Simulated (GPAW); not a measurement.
**SnO2 (Cassiterite): what the settings do to the optical spectrum**

Aim: to see which settings the spectrum of SnO2 (Cassiterite) depends on, and what each costs.

Program: GPAW 26.7.0. Level of theory: DFT, PBE, plane-wave PAW (GPAW data sets), scalar-relativistic, RPA, optical limit. Results are calculated unless marked as measured.

### Step 1. The starting structure

The structure is tetragonal, space group P4_2/mnm (No. 136). Conventional cell: a = 4.738 Å, b = 4.738 Å, c = 3.187 Å, α = 90.00°, β = 90.00°, γ = 90.00°. Sn has 6 O at 2.05 to 2.06 Å nearest. Nearest to O lie 3 Sn at 2.05 to 2.06 Å. Farther neighbours and most contacts between anions are not listed.

Coordinates:

```
Sn O
1.0
     4.73800    0.00000    0.00000
     0.00000    4.73800    0.00000
     0.00000    0.00000    3.18650
Sn O
2 4
Direct
  0.50000 0.50000 0.50000
  0.00000 0.00000 0.00000
  0.80710 0.19290 0.50000
  0.69290 0.69290 0.00000
  0.19290 0.80710 0.50000
  0.30710 0.30710 0.00000
```

### Step 2. Ground state

First the ground state: is it a metal or has it a gap?

This step: DFT, PBE, plane-wave PAW (GPAW data sets), scalar-relativistic, ground state (GPAW 26.7.0).

The input, gs.py:

```python
from ase import Atoms
from ase.dft.bandgap import bandgap
from gpaw import GPAW, PW, FermiDirac

atoms = Atoms(['Sn', 'Sn', 'O', 'O', 'O', 'O'],
              cell=[[4.738000000000, 0.000000000000, 0.000000000000],
                    [0.000000000000, 4.738000000000, 0.000000000000],
                    [0.000000000000, 0.000000000000, 3.186500000000]],
              scaled_positions=[[0.500000000000, 0.500000000000, 0.500000000000],
                                [0.000000000000, 0.000000000000, 0.000000000000],
                                [0.807100000000, 0.192900000000, 0.500000000000],
                                [0.692900000000, 0.692900000000, 0.000000000000],
                                [0.192900000000, 0.807100000000, 0.500000000000],
                                [0.307100000000, 0.307100000000, 0.000000000000]],
              pbc=[True, True, True])
atoms.calc = GPAW(mode=PW(500), xc='PBE', kpts={'size': (5, 5, 7), 'gamma': True},
                  occupations=FermiDirac(0.05), maxiter=150, txt='gs.txt')
print('energy (eV)', atoms.get_potential_energy())
print('Fermi level (eV)', atoms.calc.get_fermi_level())
print('valence electrons', atoms.calc.get_number_of_electrons())
print('gap (eV)', bandgap(atoms.calc, output=None)[0])
print('direct gap (eV)', bandgap(atoms.calc, direct=True, output=None)[0])
atoms.calc.write('gs.gpw')
```

Started as:

```console
$ OMP_NUM_THREADS=1 python gs.py
```

Numbers of over 12 decimals in the logs are rounded to 6 here.

Output:

```text
__  _  _
 | _ |_)|_||  |
 |__||  | ||/\| - 26.7.0

Versions:
  Python: 3.12.14
  ASE:    3.29.0
  Numpy:  2.5.5
  Scipy:  1.18.1
  Libxc:  7.0.0

Input parameters:
  mode=PW(ecut=500.0),
  kpts=MonkhorstPack(size=(5, 5, 7), gamma=True),
  maxiter=150,
  occupations=Occupations(name='fermi-dirac', width=0.05, fixmagmom=False),
  xc=XC(name='PBE')

Diagonalizing LCAO Hamiltonian
Converting LCAO to pw mode
[...]
|         18 |         2.993 |     2.000 |
|         19 |         4.040 |     2.000 |
[...]
|         32 |        18.218 |     0.000 |
|         33 |        21.426 |     0.000 |

Gap: 1.284 eV
Transition (v -> c):
  (s=0, k=0, n=25, [0.00, 0.00, 0.00]) -> (s=0, k=0, n=26, [0.00, 0.00, 0.00])
No difference between direct/indirect transitions

--- standard output ---
energy (eV) -37.048886
Fermi level (eV) 6.725547
valence electrons 52.0
gap (eV) 1.283716
direct gap (eV) 1.283716
[key lines of the parts left out:]
Converged in 10 steps
Free energy:     -37.048886
dipole moment: (-15.484719, -15.484719, -28.333364)  # |e|*Ang
```

Run time: 25 s. Hardware: 1 thread of Intel Xeon 6975P-C (Granite Rapids), shared host; peak memory 0.19 GiB.

This step gave:

| Item | Value |
| --- | --- |
| energy | -37.05 eV |
| Fermi energy | 6.726 eV |
| gap on the k-mesh | 1.284 eV |
| direct gap on the mesh | 1.284 eV |
| electrons | 52 |

There is a gap, 1.28 eV on this mesh (points off the mesh can give less), so no carriers' term is needed.

### Step 3. Bands for the response

The response needs many more empty bands than the density does.

This step: DFT, PBE, plane-wave PAW (GPAW data sets), scalar-relativistic, bands at fixed density (GPAW 26.7.0).

The input, nscf.py:

```python
from ase.dft.bandgap import bandgap
from gpaw import GPAW, FermiDirac

calc = GPAW('gs.gpw').fixed_density(kpts={'size': (6, 6, 9), 'gamma': True}, nbands=66, convergence={'bands': 60},
                                    occupations=FermiDirac(0.001), txt='nscf.txt')
print('gap (eV)', bandgap(calc, output=None)[0])
print('direct gap (eV)', bandgap(calc, direct=True, output=None)[0])
print('top band over the Fermi level (eV)', min(calc.get_eigenvalues(kpt=k)[59] for k in range(len(calc.get_ibz_k_points()))) - calc.get_fermi_level())
calc.write('full.gpw', mode='all')
```

Started as:

```console
$ OMP_NUM_THREADS=1 python nscf.py
```

Output:

```text
Diagonalizing LCAO Hamiltonian
Converting LCAO to pw mode
convergence criteria:
- Maximum integral of absolute [eigenst]ate change: 4e-08 eV^2 / valence electron
maximum number of iterations: 150

SCF iterations
|iter     |      energy | eigst |  dens |
|iter:   1||             | +3.18 |       |
|iter:   2||             | +1.98 |       |
|iter:   3||             | +0.80 |       |
[...]
|iter:  17||             | -6.89 |       |
|iter:  18||             | -7.19 |       |
|iter:  19||             | -7.45c|       |
SCF steps: 19
  __  _  _
 | _ |_)|_||  |
 |__||  | ||/\| - 26.7.0

Versions:
  Python: 3.12.14
  ASE:    3.29.0
  Numpy:  2.5.5
  Scipy:  1.18.1
  Libxc:  7.0.0

Input parameters:
  mode=PW(ecut=500.0),
  convergence={'bands': 60},
  gpts=array([25, 25, 18]),
  kpts=MonkhorstPack(size=(6, 6, 9), gamma=True),
  maxiter=150,
  nbands=66,
  occupations=Occupations(name='fermi-dirac', width=0.001, fixmagmom=False),
  parallel={},
  xc=XC(name='PBE')

--- standard output ---
gap (eV) 1.283716
direct gap (eV) 1.283716
top band over the Fermi level (eV) 30.145885
```

Run time: 2.2 min. Hardware: 1 thread; peak memory 0.32 GiB.

### Step 4. Dielectric function, RPA

Transitions between filled and empty bands, summed over the zone, give the optical response, so mesh, band count and broadening shape it.

The induced potential is part of this response.

This step: DFT, PBE, plane-wave PAW (GPAW data sets), scalar-relativistic, RPA, optical limit (GPAW 26.7.0).

The input, df.py:

```python
from gpaw.response.df import DielectricFunction

df = DielectricFunction('full.gpw', frequencies={'type': 'nonlinear', 'domega0': 0.03, 'omega2': 8},
                        ecut=50,
                        eta=0.15,
                        nbands=60,
                        txt='df.txt')
for direction in ['x', 'z']:
    df.get_dielectric_function(xc='RPA', direction=direction, filename=f'df_{direction}.csv')
```

Started as:

```console
$ OMP_NUM_THREADS=1 python df.py
```

Output:

```text
Using integrator: PointIntegrator
NonLinearFrequencyDescriptor(from 0.000 to 54.352 eV, 476 points)
Nonperiodic BCs:  [False False False]
Using integrator: PointIntegrator
NonLinearFrequencyDescriptor(from 0.000 to 54.352 eV, 476 points)
Nonperiodic BCs:  [False False False]

Calculating chi0 body with:
    Ground state adapter containing:
    Number of spins: 1
    Number of kpoints: 324
    Number of irreducible kpoints: 65
    Number of completely occupied states: 26
    Number of partially occupied states: 26

    Linear response parametrization:
    q_c: [0.0, 0.0, 0.0]
[...]
Calculating chi0 optical extensions with:
    Ground state adapter containing:
    Number of spins: 1
    Number of kpoints: 324
    Number of irreducible kpoints: 65
    Number of completely occupied states: 26
    Number of partially occupied states: 26

    Linear response parametrization:
    Number of frequency points: 476
    Planewave cutoff: 50.0
    Number of bands: 60
    Number of planewaves: 63
    Broadening (eta): 0.15
Integrating chi0 head and wings.

Symmetries of q_c:
    Direct symmetries (Uq -> q): 8
    Indirect symmetries (TUq -> q): 0
In total 8 allowed symmetries.

65 groups of equivalent kpoints. 79.938272% reduction.

Integral kind: spectral function wings
```

The job ended after 20 s (1 thread; peak memory 0.32 GiB).

Read-outs, printed or worked out from the files:

| Item | Value |
| --- | --- |
| electronic dielectric constant ε∞, mean over x, y and z (by symmetry where fewer were run) | 4.253 |

The Im ε has structure finer than the step of the table below, so its rows give means over 0.25 eV, whole bins alone (the curve runs from 0 to 14.0 eV). Peaks (eV: height): E ∥ x 2.780: 1.34, 3.302: 1.59, 6.930: 4.07, 9.416: 3.88; E ∥ z 8.704: 8.14.

Sum at mesh points, not converged in k; values under the direct gap are tails of Lorentzian lines. Im ε against photon energy; means over each step:

```tsv
photon energy (eV)	E ∥ x	E ∥ z
0.25	0.00763	0.00507
0.50	0.0159	0.0103
0.75	0.0257	0.0158
1.00	0.0387	0.0219
1.25	0.0586	0.0289
1.50	0.0975	0.0371
1.75	0.218	0.0473
2.00	0.647	0.0609
2.25	0.484	0.0807
2.50	0.545	0.115
2.75	1.19	0.190
3.00	0.896	0.427
3.25	1.40	0.939
3.50	1.23	1.12
3.75	1.09	0.862
4.00	1.03	1.41
4.25	1.44	1.91
4.50	1.55	1.36
4.75	1.41	1.83
5.00	1.23	1.98
5.25	1.47	1.82
5.50	1.78	2.40
5.75	1.86	2.59
6.00	2.64	2.80
6.25	2.82	3.25
6.50	2.93	2.75
6.75	3.59	2.95
7.00	3.93	3.63
7.25	3.46	3.88
7.50	2.99	4.37
7.75	2.54	5.33
8.00	2.46	5.19
8.25	2.31	5.55
8.50	2.39	7.17
8.75	2.99	8.03
9.00	3.16	6.96
9.25	3.31	4.72
9.50	3.80	4.01
9.75	3.79	4.42
10.00	3.81	4.58
10.25	3.54	4.08
10.50	3.22	3.73
10.75	2.80	2.97
11.00	2.64	2.59
11.25	2.42	2.33
11.50	2.53	2.37
11.75	2.49	2.31
12.00	2.20	1.96
12.25	2.02	1.63
12.50	2.15	1.72
12.75	2.24	2.02
13.00	2.30	2.09
13.25	2.47	2.39
13.50	2.71	2.81
13.75	2.92	2.94
```

### Step 5. Scissors of 0.4 eV

A scissors shift moves all empty bands up rigidly, as a cheap stand-in for the quasiparticle correction.

Edit df.py of step 4 so:

```diff
@@ -6,2 +6,3 @@
                         nbands=60,
+                        eshift=0.4,
                         txt='df.txt')
```

Started as:

```console
$ OMP_NUM_THREADS=1 python df.py
```

Output:

```text
Using integrator: PointIntegrator
NonLinearFrequencyDescriptor(from 0.000 to 54.352 eV, 476 points)
Nonperiodic BCs:  [False False False]
Using integrator: PointIntegrator
NonLinearFrequencyDescriptor(from 0.000 to 54.352 eV, 476 points)
Nonperiodic BCs:  [False False False]

Calculating chi0 body with:
    Ground state adapter containing:
    Number of spins: 1
    Number of kpoints: 324
    Number of irreducible kpoints: 65
    Number of completely occupied states: 26
    Number of partially occupied states: 26

    Linear response parametrization:
    q_c: [0.0, 0.0, 0.0]
[...]
Calculating chi0 optical extensions with:
    Ground state adapter containing:
    Number of spins: 1
    Number of kpoints: 324
    Number of irreducible kpoints: 65
    Number of completely occupied states: 26
    Number of partially occupied states: 26

    Linear response parametrization:
    Number of frequency points: 476
    Planewave cutoff: 50.0
    Number of bands: 60
    Number of planewaves: 63
    Broadening (eta): 0.15
Integrating chi0 head and wings.

Symmetries of q_c:
    Direct symmetries (Uq -> q): 8
    Indirect symmetries (TUq -> q): 0
In total 8 allowed symmetries.

65 groups of equivalent kpoints. 79.938272% reduction.

Integral kind: spectral function wings
```

The job ended after 19 s (1 thread; peak memory 0.32 GiB).

Numbers from this step:

| Item | Value |
| --- | --- |
| electronic dielectric constant ε∞, mean over x, y and z (by symmetry where fewer were run) | 4.086 |

The sum runs over mesh points 0.22 Å⁻¹ apart with no interpolation, so peaks are partly noise of the mesh and static values carry its error.

The Im ε, E ∥ x has structure finer than the step of the table below, so its rows give means over 0.5 eV, whole bins alone (the curve runs from 0 to 14.0 eV). Peaks (eV: height): base run 2.78: 1.34, 3.30: 1.59, 6.93: 4.07, 9.42: 3.88; scissors of 0.4 eV 3.18: 1.34, 3.68: 1.61, 7.32: 4.06, 9.82: 3.88.

The runs together, line E ∥ x. The Im ε, E ∥ x by photon energy; means over each step:

```tsv
photon energy (eV)	base run	scissors of 0.4 eV
0.5	0.0161	0.0114
1.0	0.0395	0.0259
1.5	0.106	0.0513
2.0	0.533	0.148
2.5	0.656	0.565
3.0	1.08	0.833
3.5	1.29	1.13
4.0	1.10	1.18
4.5	1.54	1.20
5.0	1.28	1.49
5.5	1.73	1.33
6.0	2.51	1.80
6.5	3.02	2.69
7.0	3.82	3.21
7.5	2.97	3.73
8.0	2.45	2.80
8.5	2.46	2.40
9.0	3.15	2.64
9.5	3.72	3.22
10.0	3.76	3.79
10.5	3.20	3.70
11.0	2.61	3.05
11.5	2.50	2.55
12.0	2.21	2.51
12.5	2.14	2.13
13.0	2.31	2.19
13.5	2.70	2.37
```

ε∞ goes from 4.25 to 4.09, at about the same cost with the bands' step included (this step alone took 19 s, against 20 s).

### Step 6. Scissors of 0.8 eV

Edit df.py of step 5 so:

```diff
@@ -6,3 +6,3 @@
                         nbands=60,
-                        eshift=0.4,
+                        eshift=0.8,
                         txt='df.txt')
```

Started as:

```console
$ OMP_NUM_THREADS=1 python df.py
```

Output:

```text
Using integrator: PointIntegrator
NonLinearFrequencyDescriptor(from 0.000 to 54.352 eV, 476 points)
Nonperiodic BCs:  [False False False]
Using integrator: PointIntegrator
NonLinearFrequencyDescriptor(from 0.000 to 54.352 eV, 476 points)
Nonperiodic BCs:  [False False False]

Calculating chi0 body with:
    Ground state adapter containing:
    Number of spins: 1
    Number of kpoints: 324
    Number of irreducible kpoints: 65
    Number of completely occupied states: 26
    Number of partially occupied states: 26

    Linear response parametrization:
    q_c: [0.0, 0.0, 0.0]
[...]
Calculating chi0 optical extensions with:
    Ground state adapter containing:
    Number of spins: 1
    Number of kpoints: 324
    Number of irreducible kpoints: 65
    Number of completely occupied states: 26
    Number of partially occupied states: 26

    Linear response parametrization:
    Number of frequency points: 476
    Planewave cutoff: 50.0
    Number of bands: 60
    Number of planewaves: 63
    Broadening (eta): 0.15
Integrating chi0 head and wings.

Symmetries of q_c:
    Direct symmetries (Uq -> q): 8
    Indirect symmetries (TUq -> q): 0
In total 8 allowed symmetries.

65 groups of equivalent kpoints. 79.938272% reduction.

Integral kind: spectral function wings
```

Run time: 21 s. Hardware: 1 thread; peak memory 0.32 GiB.

Read-outs, printed or worked out from the files:

```
electronic dielectric constant ε∞, mean over x, y and z (by symmetry where fewer were run) : 3.941
```

The sum runs over mesh points 0.22 Å⁻¹ apart with no interpolation, so peaks are partly noise of the mesh and static values carry its error.

The Im ε, E ∥ x has structure finer than the step of the table below, so its rows give means over 0.25 eV, whole bins alone (the curve runs from 0 to 14.0 eV). Peaks (eV: height): base run 2.780: 1.34, 3.302: 1.59, 6.930: 4.07, 9.416: 3.88; scissors of 0.8 eV 3.552: 1.33, 4.068: 1.59, 7.729: 4.06, 10.235: 3.89.

The runs together, line E ∥ x. The Im ε, E ∥ x by photon energy; means over each step:

```tsv
photon energy (eV)	base run	scissors of 0.8 eV
0.25	0.00763	0.00420
0.50	0.0159	0.00857
0.75	0.0257	0.0133
1.00	0.0387	0.0187
1.25	0.0586	0.0250
1.50	0.0975	0.0330
1.75	0.218	0.0441
2.00	0.647	0.0612
2.25	0.484	0.0937
2.50	0.545	0.184
2.75	1.19	0.564
3.00	0.896	0.565
3.25	1.40	0.473
3.50	1.23	1.11
3.75	1.09	0.942
4.00	1.03	1.30
4.25	1.44	1.28
4.50	1.55	1.14
4.75	1.41	0.994
5.00	1.23	1.35
5.25	1.47	1.54
5.50	1.78	1.48
5.75	1.86	1.24
6.00	2.64	1.38
6.25	2.82	1.79
6.50	2.93	1.79
6.75	3.59	2.49
7.00	3.93	2.81
7.25	3.46	2.90
7.50	2.99	3.42
7.75	2.54	3.97
8.00	2.46	3.56
8.25	2.31	3.08
8.50	2.39	2.61
8.75	2.99	2.48
9.00	3.16	2.35
9.25	3.31	2.33
9.50	3.80	2.85
9.75	3.79	3.22
10.00	3.81	3.19
10.25	3.54	3.79
10.50	3.22	3.76
10.75	2.80	3.85
11.00	2.64	3.58
11.25	2.42	3.32
11.50	2.53	2.85
11.75	2.49	2.69
12.00	2.20	2.45
12.25	2.02	2.51
12.50	2.15	2.51
12.75	2.24	2.28
13.00	2.30	2.02
13.25	2.47	2.14
13.50	2.71	2.22
13.75	2.92	2.29
```

ε∞ goes from 4.25 to 3.94, at about the same cost with the bands' step included (this step alone took 21 s, against 20 s).

### Step 7. Scissors of 1.2 eV

Edit df.py of step 6 so:

```diff
@@ -6,3 +6,3 @@
                         nbands=60,
-                        eshift=0.8,
+                        eshift=1.2,
                         txt='df.txt')
```

Started as:

```console
$ OMP_NUM_THREADS=1 python df.py
```

Output:

```text
Using integrator: PointIntegrator
NonLinearFrequencyDescriptor(from 0.000 to 54.352 eV, 476 points)
Nonperiodic BCs:  [False False False]
Using integrator: PointIntegrator
NonLinearFrequencyDescriptor(from 0.000 to 54.352 eV, 476 points)
Nonperiodic BCs:  [False False False]

Calculating chi0 body with:
    Ground state adapter containing:
    Number of spins: 1
    Number of kpoints: 324
    Number of irreducible kpoints: 65
    Number of completely occupied states: 26
    Number of partially occupied states: 26

    Linear response parametrization:
    q_c: [0.0, 0.0, 0.0]
[...]
Calculating chi0 optical extensions with:
    Ground state adapter containing:
    Number of spins: 1
    Number of kpoints: 324
    Number of irreducible kpoints: 65
    Number of completely occupied states: 26
    Number of partially occupied states: 26

    Linear response parametrization:
    Number of frequency points: 476
    Planewave cutoff: 50.0
    Number of bands: 60
    Number of planewaves: 63
    Broadening (eta): 0.15
Integrating chi0 head and wings.

Symmetries of q_c:
    Direct symmetries (Uq -> q): 8
    Indirect symmetries (TUq -> q): 0
In total 8 allowed symmetries.

65 groups of equivalent kpoints. 79.938272% reduction.

Integral kind: spectral function wings
```

Wall time 23 s (1 thread); peak memory 0.32 GiB.

Read-outs, printed or worked out from the files:

* electronic dielectric constant ε∞, mean over x, y and z (by symmetry where fewer were run): 3.813

The sum runs over mesh points 0.22 Å⁻¹ apart with no interpolation, so peaks are partly noise of the mesh and static values carry its error.

The Im ε, E ∥ x has structure finer than the step of the table below, so its rows give means over 0.25 eV, whole bins alone (the curve runs from 0 to 14.0 eV). Peaks (eV: height): base run 2.780: 1.34, 3.302: 1.59, 6.930: 4.07, 9.416: 3.88; scissors of 1.2 eV 3.980: 1.34, 4.470: 1.59, 8.147: 4.06, 10.663: 3.90.

The runs together, line E ∥ x. Im ε, E ∥ x against photon energy; means over each step:

```tsv
photon energy (eV)	base run	scissors of 1.2 eV
0.25	0.00763	0.00333
0.50	0.0159	0.00675
0.75	0.0257	0.0104
1.00	0.0387	0.0144
1.25	0.0586	0.0189
1.50	0.0975	0.0242
1.75	0.218	0.0308
2.00	0.647	0.0396
2.25	0.484	0.0523
2.50	0.545	0.0734
2.75	1.19	0.120
3.00	0.896	0.284
3.25	1.40	0.696
3.50	1.23	0.441
3.75	1.09	0.674
4.00	1.03	1.19
4.25	1.44	0.923
4.50	1.55	1.44
4.75	1.41	1.21
5.00	1.23	1.04
5.25	1.47	1.09
5.50	1.78	1.49
5.75	1.86	1.57
6.00	2.64	1.35
6.25	2.82	1.24
6.50	2.93	1.58
6.75	3.59	1.76
7.00	3.93	1.99
7.25	3.46	2.73
7.50	2.99	2.85
7.75	2.54	3.00
8.00	2.46	3.75
8.25	2.31	3.86
8.50	2.39	3.36
8.75	2.99	2.90
9.00	3.16	2.51
9.25	3.31	2.45
9.50	3.80	2.29
9.75	3.79	2.48
10.00	3.81	3.11
10.25	3.54	3.11
10.50	3.22	3.48
10.75	2.80	3.78
11.00	2.64	3.83
11.25	2.42	3.76
11.50	2.53	3.51
11.75	2.49	3.12
12.00	2.20	2.77
12.25	2.02	2.59
12.50	2.15	2.44
12.75	2.24	2.54
13.00	2.30	2.45
13.25	2.47	2.14
13.50	2.71	2.05
13.75	2.92	2.17
```

ε∞ goes from 4.25 to 3.81, at about the same cost with the bands' step included (this step alone took 23 s, against 20 s).

(Part 1 of 2 ends here.)

[Machine, clock and banner lines and Python warnings are left out of the logs.]

[Logs are printed without paths, hosts, clocks, repeated set-up lines and the standing remarks that a program may print on its own settings, such as how far it seeks lower states.]

[Hosts, paths, dates, database ids (printed as entryN), source tags and the programs' standing remarks are cut or masked in the printed files.]
